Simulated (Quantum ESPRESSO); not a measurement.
# Bands by layer and vacuum level of monolayer H-MoS2, part 2 of 5

How far below the vacuum do the levels of monolayer H-MoS2 lie, and where along the normal do they sit?

Quantum ESPRESSO 7.5; DFT, PBEsol, plane waves, ultrasoft GBRV pseudopotentials, scalar-relativistic.

So far: Starting point; Projected DOS and spectra.

### 3. Relaxation

System of this step: MoS2. The cell holds 3 atoms: 2 S and 1 Mo. Cell: a = 3.169 Å, b = 3.169 Å, c = 18.130 Å, α = 90.0°, β = 90.0°, γ = 120.0°. It derives from MoS2. How the cell was made: sheets cut from a layered crystal; 1 sheet; biaxial strain (%): 0. Regions: L1, 1 atom (1 S); L2, 1 atom (1 Mo); L3, 1 atom (1 S). Vacuum lies along c.

The cut or typed positions aren't at rest, and spectra shift with geometry, so the relaxation comes first. A dispersion term is on.

Input file relax.in:

```
&control
  calculation = 'relax'
  prefix = 'pes'
  outdir = './tmp'
  pseudo_dir = './pp'
  tprnfor = .true.
  nstep = 45
  forc_conv_thr = 0.00117
/
&system
  ibrav = 0
  nat = 3
  ntyp = 2
  ecutwfc = 40.0
  ecutrho = 200.0
  occupations = 'smearing'
  nbnd = 21
  smearing = 'fd'
  degauss = 0.00147
  vdw_corr = 'dft-d3'
  dftd3_version = 4
/
&electrons
  conv_thr = 1.8e-08
  mixing_beta = 0.3
  electron_maxstep = 120
  mixing_mode = 'local-TF'
/
&ions
/
ATOMIC_SPECIES
S 32.0600 s_pbesol_v1.4.uspp.F.UPF
Mo 95.9500 mo_pbesol_v1.uspp.F.UPF
CELL_PARAMETERS angstrom
 3.169000000 0.000000000 0.000000000
 -1.584500000 2.744434505 0.000000000
 0.000000000 0.000000000 18.130296000
ATOMIC_POSITIONS crystal
S 0.666666667 0.333333333 0.586327769
Mo 0.333333333 0.666666667 0.500000000
S 0.666666667 0.333333333 0.413672231
K_POINTS automatic
12 12 1 0 0 0
```

Launch:

```console
OMP_NUM_THREADS=1 mpirun -n 4 pw.x -nk 4 -in relax.in > relax.out
```

Output:

```text
[banner, memory and clock lines left out]
Program PWSCF v.7.5 starts

          URL

     Message from routine setup:
     using ibrav=0 with symmetry is DISCOURAGED, use correct ibrav instead

     G-vector sticks info

     bravais-lattice index     =            0
     lattice parameter (alat)  =       5.9885  a.u.
     unit-cell volume          =    1064.0857 (a.u.)^3
     number of atoms/cell      =            3
     number of atomic types    =            2
     number of electrons       =        26.00
     number of Kohn-Sham states=           21
     kinetic-energy cutoff     =      40.0000  Ry
     charge density cutoff     =     200.0000  Ry
     scf convergence threshold =      1.8E-08
     mixing beta               =       0.3000
     number of iterations used =            8  local-TF  mixing
     energy convergence thresh.=      1.0E-04
     force convergence thresh. =      1.2E-03
     Exchange-correlation= SLA  PW   PSX  PSC
                           (   1   4  10   8   0   0   0)
     nstep                     =           45

     celldm(1)=   5.988542  celldm(2)=   0.000000  celldm(3)=   0.000000
     celldm(4)=   0.000000  celldm(5)=   0.000000  celldm(6)=   0.000000

     crystal axes: (cart. coord. in units of alat)
               a(1) = (   1.000000   0.000000   0.000000 )
               a(2) = (  -0.500000   0.866025   0.000000 )
               a(3) = (   0.000000   0.000000   5.721141 )

     reciprocal axes: (cart. coord. in units 2 pi/alat)
               b(1) = (  1.000000  0.577350 -0.000000 )
               b(2) = (  0.000000  1.154701  0.000000 )
               b(3) = (  0.000000 -0.000000  0.174790 )

     PseudoPot. # 1 for S  read from file:
     ./pp/s_pbesol_v1.4.uspp.F.UPF
     Pseudo is Ultrasoft + core correction, Zval =  6.0
     Generated by new atomic code, or converted to UPF format
     Using radial grid of  907 points,  6 beta functions with:
                l(1) =   0
                l(2) =   0
                l(3) =   1
                l(4) =   1
                l(5) =   2
                l(6) =   2
     Q(r) pseudized with  8 coefficients,  rinner =    1.300   1.300   1.300
                                                       1.300   1.300

     PseudoPot. # 2 for Mo read from file:
     ./pp/mo_pbesol_v1.uspp.F.UPF
     Pseudo is Ultrasoft + core correction, Zval = 14.0
     Generated by new atomic code, or converted to UPF format
     Using radial grid of  889 points,  6 beta functions with:
                l(1) =   0
                l(2) =   0
                l(3) =   1
                l(4) =   1
                l(5) =   2
                l(6) =   2
     Q(r) pseudized with  6 coefficients,  rinner =    1.000   1.000   1.000
                                                       1.000   1.000

     atomic species   valence    mass     pseudopotential
     S                 6.00    32.06000     S ( 1.00)
     Mo               14.00    95.95000     Mo( 1.00)

     12 Sym. Ops. (no inversion) found

   Cartesian axes

     site n.     atom                  positions (alat units)
         1        S      tau(   1) = (   0.5000000   0.2886751   3.3544639  )
         2        Mo     tau(   2) = (  -0.0000000   0.5773503   2.8605705  )
         3        S      tau(   3) = (   0.5000000   0.2886751   2.3666772  )

     DFT-D3 Dispersion Correction (3-body terms):
       Reference C6 values for interpolation:

         atom   Coordination number   C6
         S          0.000           268.01
         S          0.995           261.99
         S          1.990           251.62
         Mo         0.000          1691.79
         Mo         1.942          1004.01
         Mo        11.056           674.22

       Values used:

         atom   Coordination number  R0_AB[au]  C6      C8
         S          3.708            3.128    251.62  12327.25
         Mo        10.054            3.547    674.22  77634.20
         S          3.708            3.128    251.62  12327.25

         Molecular C6 ( Ry / a.u.^6 ) =      3323.66

     number of k points=    19  Fermi-Dirac smearing, width (Ry)=  0.0015
                       cart. coord. in units 2pi/alat
        k(    1) = (   0.0000000   0.0000000   0.0000000), wk =   0.0138889
        k(    2) = (   0.0000000   0.0962250   0.0000000), wk =   0.0833333
        k(    3) = (   0.0000000   0.1924501   0.0000000), wk =   0.0833333
        k(    4) = (   0.0000000   0.2886751   0.0000000), wk =   0.0833333
        k(    5) = (   0.0000000   0.3849002   0.0000000), wk =   0.0833333
        k(    6) = (   0.0000000   0.4811252   0.0000000), wk =   0.0833333
        k(    7) = (   0.0000000  -0.5773503   0.0000000), wk =   0.0416667
        k(    8) = (   0.0833333   0.1443376   0.0000000), wk =   0.0833333
        k(    9) = (   0.0833333   0.2405626   0.0000000), wk =   0.1666667
        k(   10) = (   0.0833333   0.3367877   0.0000000), wk =   0.1666667
        k(   11) = (   0.0833333   0.4330127   0.0000000), wk =   0.1666667
        k(   12) = (   0.0833333   0.5292377   0.0000000), wk =   0.1666667
        k(   13) = (   0.1666667   0.2886751   0.0000000), wk =   0.0833333
        k(   14) = (   0.1666667   0.3849002   0.0000000), wk =   0.1666667
        k(   15) = (   0.1666667   0.4811252   0.0000000), wk =   0.1666667
        k(   16) = (   0.1666667   0.5773503   0.0000000), wk =   0.0833333
        k(   17) = (   0.2500000   0.4330127   0.0000000), wk =   0.0833333
        k(   18) = (   0.2500000   0.5292377   0.0000000), wk =   0.1666667
        k(   19) = (   0.3333333   0.5773503   0.0000000), wk =   0.0277778

     Dense  grid:    50933 G-vectors     FFT dimensions: (  27,  27, 160)

     Smooth grid:    36161 G-vectors     FFT dimensions: (  25,  25, 144)

     Initial potential from superposition of free atoms

     starting charge      25.9990, renormalised to      26.0000

     negative rho (up, down):  2.439E-03 0.000E+00
     Starting wfcs are   21 randomized atomic wfcs

     per-process dynamical memory:    48.6 Mb

     Self-consistent Calculation

     iteration #  1     ecut=    40.00 Ry     beta= 0.30
     Davidson diagonalization with overlap
     ethr =  1.00E-02,  avg # of iterations =  7.0

     Threshold (ethr) on eigenvalues was too large:
     Diagonalizing with lowered threshold

     Davidson diagonalization with overlap
     ethr =  4.00E-04,  avg # of iterations =  3.9

     negative rho (up, down):  1.414E-03 0.000E+00

     total energy              =    -187.64788461 Ry
     estimated scf accuracy    <       0.11987656 Ry

     iteration #  2     ecut=    40.00 Ry     beta= 0.30
[...]
one-electron contribution =    -975.51870123 Ry
     hartree contribution      =     488.59883266 Ry
     xc contribution           =     -35.99259075 Ry
     ewald contribution        =     335.33941963 Ry
     DFT-D3 Dispersion         =      -0.05248222 Ry

     convergence has been achieved in   9 iterations

[...]
Forces acting on atoms (cartesian axes, Ry/au):

     atom    1 type  1   force =     0.00000000    0.00000000   -0.00270098
     atom    2 type  2   force =     0.00000000    0.00000000    0.00000000
     atom    3 type  1   force =     0.00000000    0.00000000    0.00270098

     Total force =     0.003820     Total SCF correction =     0.000017
     Energy error            =      2.0E-04 Ry
     Gradient error          =      2.7E-03 Ry/Bohr

     number of scf cycles    =   3
     number of bfgs steps    =   2

     energy             old  =    -187.6253189256 Ry
     energy             new  =    -187.6255219160 Ry

     CASE: energy            _new < energy            _old

     new trust radius        =       0.0068300124 bohr
     new conv_thr            =       0.0000000004 Ry

ATOMIC_POSITIONS (crystal)
S                0.6666666670        0.3333333330        0.5851922300
Mo               0.3333333330        0.6666666670        0.5000000000
S                0.6666666670        0.3333333330        0.4148077700

     XML data file
     NEW-OLD atomic charge density approx. for the potential

[...]
per-process dynamical memory:    51.0 Mb

     Self-consistent Calculation

     iteration #  1     ecut=    40.00 Ry     beta= 0.30
[...]
Threshold (ethr) on eigenvalues was too large:
     Diagonalizing with lowered threshold

     Davidson diagonalization with overlap
     ethr =  1.92E-08,  avg # of iterations =  4.0

[...]
total energy              =    -187.62554041 Ry
     estimated scf accuracy    <       0.00000517 Ry

     iteration #  2     ecut=    40.00 Ry     beta= 0.30
     Davidson diagonalization with overlap
     ethr =  1.99E-08,  avg # of iterations =  1.0

     negative rho (up, down):  2.613E-03 0.000E+00

     total energy              =    -187.62553991 Ry
     estimated scf accuracy    <       0.00000211 Ry

     iteration #  3     ecut=    40.00 Ry     beta= 0.30
     Davidson diagonalization with overlap
     ethr =  8.10E-09,  avg # of iterations =  1.9

     negative rho (up, down):  2.616E-03 0.000E+00

     total energy              =    -187.62554005 Ry
     estimated scf accuracy    <       0.00000019 Ry

     iteration #  4     ecut=    40.00 Ry     beta= 0.30
     Davidson diagonalization with overlap
     ethr =  7.20E-10,  avg # of iterations =  2.6

     negative rho (up, down):  2.617E-03 0.000E+00

     total energy              =    -187.62554008 Ry
     estimated scf accuracy    <       0.00000001 Ry

     iteration #  5     ecut=    40.00 Ry     beta= 0.30
     Davidson diagonalization with overlap
     ethr =  4.98E-11,  avg # of iterations =  3.3

     negative rho (up, down):  2.617E-03 0.000E+00

     total energy              =    -187.62554009 Ry
     estimated scf accuracy    <          2.7E-09 Ry

     iteration #  6     ecut=    40.00 Ry     beta= 0.30
     Davidson diagonalization with overlap
     ethr =  1.03E-11,  avg # of iterations =  2.0

     negative rho (up, down):  2.617E-03 0.000E+00

     total energy              =    -187.62554009 Ry
     estimated scf accuracy    <          1.5E-09 Ry

     iteration #  7     ecut=    40.00 Ry     beta= 0.30
     Davidson diagonalization with overlap
     ethr =  5.70E-12,  avg # of iterations =  1.9

     negative rho (up, down):  2.616E-03 0.000E+00

     total energy              =    -187.62554009 Ry
     estimated scf accuracy    <          8.7E-10 Ry

     iteration #  8     ecut=    40.00 Ry     beta= 0.30
     Davidson diagonalization with overlap
     ethr =  3.35E-12,  avg # of iterations =  1.9

     negative rho (up, down):  2.610E-03 0.000E+00

     End of self-consistent calculation

[...]
k = 0.0000-0.5774 0.0000 (  4552 PWs)   bands (ev):

[...]
k = 0.0833 0.5292 0.0000 (  4559 PWs)   bands (ev):

[...]
3.7863   5.9093   7.7678   7.9869   8.5487

          k = 0.1667 0.2887 0.0000 (  4540 PWs)   bands (ev):

[...]
3.8201   6.2143   6.5529   7.1944   8.5280

          k = 0.1667 0.3849 0.0000 (  4538 PWs)   bands (ev):

[...]
4.0560   7.0053   7.3443   7.6699   8.0249

          k = 0.1667 0.4811 0.0000 (  4574 PWs)   bands (ev):

[...]
4.0633   6.5433   8.0959   8.1255   8.7725

          k = 0.1667 0.5774 0.0000 (  4582 PWs)   bands (ev):

   -61.1987 -35.5617 -35.3508 -35.3374 -12.5955 -12.4487  -5.9634  -5.6642
    -4.4958  -3.6551  -2.8643  -2.3220  -0.8231   1.6839   2.6363   3.0997
     4.0086   6.0627   8.6473   8.6759   8.9422

          k = 0.2500 0.4330 0.0000 (  4560 PWs)   bands (ev):

   -61.2010 -35.5212 -35.3641 -35.3421 -12.7479 -12.4995  -5.7059  -5.5117
    -4.1115  -3.7429  -3.4564  -2.0661  -1.0326   1.7455   2.3962   2.6777
     4.2433   7.0665   7.8465   8.1389   8.5072

          k = 0.2500 0.5292 0.0000 (  4592 PWs)   bands (ev):

   -61.1973 -35.5263 -35.4036 -35.3347 -12.5236 -12.4021  -5.8635  -5.5626
    -4.3610  -3.7331  -3.5382  -2.4018  -0.7138   1.4454   2.7369   2.8998
     4.3648   6.5457   7.7129   8.7923   9.3925

          k = 0.3333 0.5774 0.0000 (  4590 PWs)   bands (ev):

   -61.1959 -35.4973 -35.4493 -35.3319 -12.4428 -12.3607  -6.0168  -5.1503
    -4.6442  -4.0639  -3.3733  -2.5900  -0.5127   1.1804   2.6408   3.1780
     4.5260   6.7330   7.1242   9.0895   9.9869

     the Fermi energy is     0.1141 ev

!    total energy              =    -187.62554009 Ry
     estimated scf accuracy    <          2.9E-10 Ry
     smearing contrib. (-TS)   =      -0.00000000 Ry
     internal energy E=F+TS    =    -187.62554009 Ry

     The total energy is F=E-TS. E is the sum of the following terms:
     one-electron contribution =    -976.46365205 Ry
     hartree contribution      =     489.06825650 Ry
     xc contribution           =     -35.99853645 Ry
     ewald contribution        =     335.82090532 Ry
     DFT-D3 Dispersion         =      -0.05251342 Ry

     convergence has been achieved in   8 iterations

     negative rho (up, down):  2.610E-03 0.000E+00

     Forces acting on atoms (cartesian axes, Ry/au):

     atom    1 type  1   force =     0.00000000    0.00000000    0.00004900
     atom    2 type  2   force =     0.00000000    0.00000000    0.00000000
     atom    3 type  1   force =     0.00000000    0.00000000   -0.00004900

     Total force =     0.000069     Total SCF correction =     0.000020
     SCF correction compared to forces is large: reduce conv_thr to get better values
     Energy error            =      1.8E-05 Ry
     Gradient error          =      4.9E-05 Ry/Bohr

     bfgs converged in   4 scf cycles and   3 bfgs steps
     (criteria: energy <  1.0E-04 Ry, force <  1.2E-03 Ry/Bohr)

     End of BFGS Geometry Optimization

     Final energy             =    -187.6255400888 Ry

     File ./tmp/pes.bfgs deleted, as requested
Begin final coordinates

ATOMIC_POSITIONS (crystal)
S                0.6666666670        0.3333333330        0.5851922300
Mo               0.3333333330        0.6666666670        0.5000000000
S                0.6666666670        0.3333333330        0.4148077700
End final coordinates

     XML data file, charge density, pseudopotentials, collected wavefunctions

                                        0.00s GPU  (     807 calls)

Note: The following floating-point exceptions are signalling: IEEE_UNDERFLOW_FLAG
Note: The following floating-point exceptions are signalling: IEEE_UNDERFLOW_FLAG
Note: The following floating-point exceptions are signalling: IEEE_UNDERFLOW_FLAG
Note: The following floating-point exceptions are signalling: IEEE_UNDERFLOW_FLAG
```

Elapsed: 45 s, on 4 MPI ranks of Arm Neoverse V1, shared host; 3 min of CPU time.

Step by step:

| step | energy less that of the first step (eV) | largest force (eV/Å) |
| --- | --- | --- |
| 1 | 0.0000 | 0.3927 |
| 2 | -0.0051 | 0.2403 |
| 3 | -0.0079 | 0.0694 |
| 4 | -0.0081 | 0.0013 |

The atoms that moved most (Å):

| atom | dx | dy | dz | length |
| --- | --- | --- | --- | --- |
| S1 | 0.000 | 0.000 | -0.021 | 0.021 |
| S3 | 0.000 | 0.000 | 0.021 | 0.021 |

Final coordinates:

```xyz
3
Lattice="3.1690 0.0000 0.0000 -1.5845 2.7444 0.0000 0.0000 0.0000 18.1303" Properties=species:S:1:pos:R:3
S     1.5845    0.9148   10.6097
Mo    0.0000    1.8296    9.0651
S     1.5845    0.9148    7.5206
```

This step gave:

| Quantity | Value |
| --- | --- |
| free energy | -2552.7755 eV |
| Fermi energy | 0.1141 eV |
| gap on the k-mesh | 1.623 eV |

The relaxation ends 2.7 meV an atom lower, with a largest force of 0.0013 eV/Å.

(Part 2 of 5 ends here.)

[Logs are printed without paths, hosts, clocks, repeated set-up lines and the standing remarks that a program may print on its own settings, such as how far it seeks lower states.]

[Hosts, paths, dates, database ids (printed as entryN), source tags and the programs' standing remarks are cut or masked in the printed files.]

[Maps of the electrostatic potential energy from the unnamed code leave out the sawtooth potential of an applied field or a dipole correction, so their vacuum need not be flat; work functions include it.]
